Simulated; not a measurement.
# GdB6: parallel and opposed starts

Aim: find out whether GdB6 carries moments, and which collinear order costs least.

Calculated with an electronic-structure code; PBEsol with U = 6 eV on Gd f; plane-wave spin-polarised DFT, collinear, default PAW files, self-consistent single point.

Most raw output is cut from this account.

**1. The starting structure**

The structure is cubic, space group Pm-3m (No. 221). Conventional cell: a = 4.112 Å, b = 4.112 Å, c = 4.112 Å, α = 90.00°, β = 90.00°, γ = 90.00°. Gd has 24 B at 3.03 Å nearest. B has 6 B at 1.70 to 2.41 Å and 4 Gd at 3.03 Å nearest. Farther neighbours are not listed.

**2. Run 1 (ferro +)**

The first start has every moment pointing the same way.

Contents of input.yaml:

```yaml
crystal:
  lattice:
    - [4.112, 0.0, 0.0]
    - [0.0, 4.112, 0.0]
    - [0.0, 0.0, 4.112]
  atoms:
    - { symbol: Gd, position: [0.0, 0.0, 0.0], spin: 7.0 }
    - { symbol: B, position: [0.207, 0.5, 0.5] }
    - { symbol: B, position: [0.5, 0.207, 0.5] }
    - { symbol: B, position: [0.793, 0.5, 0.5] }
    - { symbol: B, position: [0.5, 0.793, 0.5] }
    - { symbol: B, position: [0.5, 0.5, 0.207] }
    - { symbol: B, position: [0.5, 0.5, 0.793] }
magnetization:
  spin_polarized: true
kpoints:
  mp_grid: { grid: [10, 10, 10] }
hamiltonian:
  xc: pbesol
  hubbard:
    sites: [{ species: Gd, l: f, u_eff: 6.0 }]
    projectors: ortho-atomic
scf:
  occupations: { method: fermi_dirac, width: 0.05 }
  lower_state_search: "off"
checkpoint:
  write: ground.run
  compress: false
  write_wavefunctions: false
  write_every: 100000
```

Command:

```console
> dft run input.yaml --threads 4 --pin off --max-ram 8192MiB --backend cpu --events-out ev --progress --plain --runs-dir out
```

Run time: 5.2 s. Hardware: 4 threads of Arm Neoverse V1, shared host; peak memory 0.54 GiB; 19 s of CPU time.

Site moment by atom:

```tsv
atom	site moment (μB)
Gd1	7.05
B2	0.00
B3	0.00
B4	0.00
B5	0.00
B6	0.00
B7	0.00
```

The run ends ferromagnetic, with moments up to 7.05 μB.

**3. Start 2: antiferro q=(1/2,1/2,1/2) +−**

Wavevectors q are in fractions of the reciprocal vectors of the first cell as typed.

Opposed moments come next; the k mesh has the same density, so that energies compare.

The cell is doubled to 14 atoms to hold this order.

input.yaml, the sections that differ from step 2:

```yaml
crystal:
  lattice:
    - [8.224, 0.0, 0.0]
    - [4.112, 4.112, 0.0]
    - [4.112, 0.0, 4.112]
  atoms:
    - { symbol: Gd, position: [0.0, 0.0, 0.0], spin: 7.0 }
    - { symbol: Gd, position: [0.5, 0.0, 0.0], spin: -7.0 }
    - { symbol: B, position: [0.6035, 0.5, 0.5] }
    - { symbol: B, position: [0.1035, 0.5, 0.5] }
    - { symbol: B, position: [0.8965, 0.207, 0.5] }
    - { symbol: B, position: [0.3965, 0.207, 0.5] }
    - { symbol: B, position: [0.8965, 0.5, 0.5] }
    - { symbol: B, position: [0.3965, 0.5, 0.5] }
    - { symbol: B, position: [0.6035, 0.793, 0.5] }
    - { symbol: B, position: [0.1035, 0.793, 0.5] }
    - { symbol: B, position: [0.8965, 0.5, 0.207] }
    - { symbol: B, position: [0.3965, 0.5, 0.207] }
    - { symbol: B, position: [0.6035, 0.5, 0.793] }
    - { symbol: B, position: [0.1035, 0.5, 0.793] }
kpoints:
  mp_grid: { grid: [5, 10, 10] }
# magnetization, hamiltonian, scf, checkpoint: as in step 2
```

Elapsed: 6.2 s, on 4 threads; peak memory 0.89 GiB.

Site moment by atom:

```tsv
atom	site moment (μB)
Gd1	7.06
Gd2	-7.06
B3	0.00
B4	0.00
B5	0.00
B6	0.00
B7	0.00
B8	0.00
B9	0.00
B10	0.00
B11	0.00
B12	0.00
B13	0.00
B14	0.00
```

The run ends antiferromagnetic, with moments up to 7.06 μB, 0.919 meV an atom below the first run in free energy.

**4. Run 3 (antiferro q=(0,0,1/2) +−)**

The density is converged from the given moments; the state reached depends on that start.

This order needs a doubled cell of 14 atoms.

This run holds the same structure in another cell (a 8.224 → 4.112 Å, b 5.815 → 4.112 Å, c 5.815 → 8.224 Å, α 60.0 → 90.0°, β 45.0 → 90.0°, γ 45.0 → 90.0°).

input.yaml, the sections that differ from step 3:

```yaml
crystal:
  lattice:
    - [4.112, 0.0, 0.0]
    - [0.0, 4.112, 0.0]
    - [0.0, 0.0, 8.224]
  atoms:
    - { symbol: Gd, position: [0.0, 0.0, 0.0], spin: 7.0 }
    - { symbol: Gd, position: [0.0, 0.0, 0.5], spin: -7.0 }
    - { symbol: B, position: [0.207, 0.5, 0.25] }
    - { symbol: B, position: [0.207, 0.5, 0.75] }
    - { symbol: B, position: [0.5, 0.207, 0.25] }
    - { symbol: B, position: [0.5, 0.207, 0.75] }
    - { symbol: B, position: [0.793, 0.5, 0.25] }
    - { symbol: B, position: [0.793, 0.5, 0.75] }
    - { symbol: B, position: [0.5, 0.793, 0.25] }
    - { symbol: B, position: [0.5, 0.793, 0.75] }
    - { symbol: B, position: [0.5, 0.5, 0.1035] }
    - { symbol: B, position: [0.5, 0.5, 0.6035] }
    - { symbol: B, position: [0.5, 0.5, 0.3965] }
    - { symbol: B, position: [0.5, 0.5, 0.8965] }
kpoints:
  mp_grid: { grid: [10, 10, 5] }
# magnetization, hamiltonian, scf, checkpoint: as in step 3
```

It took 15 s on 4 threads; peak memory 1.2 GiB; 58 s of CPU time.

Site moment by atom:

```tsv
atom	site moment (μB)
Gd1	7.07
Gd2	-7.07
B3	0.00
B4	0.00
B5	0.00
B6	0.00
B7	0.00
B8	0.00
B9	0.00
B10	0.00
B11	-0.01
B12	0.01
B13	0.01
B14	-0.01
```

The run ends antiferromagnetic, with moments up to 7.07 μB, 1.03 meV an atom below the first run in free energy.

**5. Order 4, typed as antiferro q=(0,1/2,1/2) +−**

A self-consistent run from these starting moments shows which magnetic state they lead to.

This order needs a doubled cell of 14 atoms.

This run holds the same structure in another cell (b 4.112 → 8.224 Å, c 8.224 → 5.815 Å, α 90.0 → 45.0°).

input.yaml, the sections that differ from step 4:

```yaml
crystal:
  lattice:
    - [4.112, 0.0, 0.0]
    - [0.0, 8.224, 0.0]
    - [0.0, 4.112, 4.112]
  atoms:
    - { symbol: Gd, position: [0.0, 0.0, 0.0], spin: 7.0 }
    - { symbol: Gd, position: [0.0, 0.5, 0.0], spin: -7.0 }
    - { symbol: B, position: [0.207, 0.0, 0.5] }
    - { symbol: B, position: [0.207, 0.5, 0.5] }
    - { symbol: B, position: [0.5, 0.8535, 0.5] }
    - { symbol: B, position: [0.5, 0.3535, 0.5] }
    - { symbol: B, position: [0.793, 0.0, 0.5] }
    - { symbol: B, position: [0.793, 0.5, 0.5] }
    - { symbol: B, position: [0.5, 0.1465, 0.5] }
    - { symbol: B, position: [0.5, 0.6465, 0.5] }
    - { symbol: B, position: [0.5, 0.1465, 0.207] }
    - { symbol: B, position: [0.5, 0.6465, 0.207] }
    - { symbol: B, position: [0.5, 0.8535, 0.793] }
    - { symbol: B, position: [0.5, 0.3535, 0.793] }
kpoints:
  mp_grid: { grid: [10, 5, 10] }
# magnetization, hamiltonian, scf, checkpoint: as in step 4
```

Elapsed: 17 s, on 4 threads; peak memory 1.3 GiB; 66 s of CPU time.

The run ends antiferromagnetic, with moments up to 7.06 μB, 1.28 meV an atom below the first run in free energy.

**6. The states side by side**

Lowest of the starts tried; no proof of the ground state. Ranking, by row:

```tsv
typed order	final state	order kept	energy over the lowest (meV an atom)	energy (meV a magnetic atom)	largest moment (μB)	net moment (μB a cell)	atoms
antiferro q=(0,1/2,1/2) +-	antiferromagnetic	yes	0	0	7.063	0	14
antiferro q=(0,0,1/2) +-	antiferromagnetic	yes	0.255	1.786	7.067	0	14
antiferro q=(1/2,1/2,1/2) +-	antiferromagnetic	yes	0.366	2.559	7.063	0	14
ferro +	ferromagnetic	yes	1.285	8.994	7.045	7.104	7
```

**7. Check by the couplings**

Couplings from a run on the lowest state (constrained moments), the nearest shells, then any above a tenth of the largest J:

```tsv
pair	distance (Å)	mean J (meV)	range within the shell (meV)
Gd–Gd	4.11	-0.753	0.038
Gd–Gd	5.82	-0.434	0.013
Gd–Gd	7.12	0.0564	0
Gd–Gd	8.22	0.198	0.029
Gd–Gd	9.19	0.0793	0
```

With E = −Σ J e·e over ordered pairs, summed pair by pair out to 10.07 Å, the orders cost (meV a magnetic atom):

```tsv
typed order	self-consistent	from the couplings
antiferro q=(0,1/2,1/2) +-	0.0	0.0
antiferro q=(0,0,1/2) +-	1.8	2.8
antiferro q=(1/2,1/2,1/2) +-	2.6	5.2
ferro +	9.0	9.6
```

**8. Results**

| Property | Result |
| --- | --- |
| lowest state found | antiferromagnetic (typed antiferro q=(0,1/2,1/2) +−) |
| largest site moment in that state | 7.06 μB |
| net moment a cell in that state | 0 μB |
| next state | antiferromagnetic, 1.79 meV a magnetic atom higher |

What this shows: Of the runs that finished, the antiferromagnetic state from the start «antiferro q=(0,1/2,1/2) +−» lies lowest, with moments up to 7.06 μB, 1.8 meV a magnetic atom below the next, another antiferromagnetic state. The two lowest states lie so close that the mesh, the functional or spin–orbit coupling could swap them. The moments on Gd change by no more than 1 % between the orders, so they keep their size. A coupling run on the lowest state with moments reads a negative rotation (-3.6 meV a cell at q = (-0.50, 0.40, -0.50) of its cell, a point of a coarse mesh), so another order, collinear or not, may lie lower; for orders in the ranking the self-consistent energies outweigh this reading. The couplings rank the orders as the self-consistent runs do; the largest miss is 2.68 meV, on an order at 2.56 meV. These are free energies at a smearing of 0.05 eV; extrapolated to zero width the step to the next state is 1.47 meV a magnetic atom.

To bear in mind: Only free energies at a smearing of 0.05 eV are compared; with states at the Fermi level the differences shift at zero width. Only 4 distinct collinear end states were compared; further patterns, canted and longer-period orders are not in the ranking. The cell is a database entry; whether it is the phase that this substance takes at low temperature was not checked, so the results belong to this structure alone. The program's own search for lower states was off in the run that this rests on. The 4f shell is half filled, so it carries no orbital moment to first order.

[Logs and program files are shortened in this print: banners, set-up blocks, solver, clock and traceback lines can be left out without a mark of their own.]

[Logs are printed without paths, hosts, clocks, repeated set-up lines and the standing remarks that a program may print on its own settings, such as how far it seeks lower states.]

[Hosts, paths, dates, database ids (printed as entryN), source tags and the programs' standing remarks are cut or masked in the printed files.]

[Where a cell is said to come from a database of computed structures, the database is the Materials Project.]
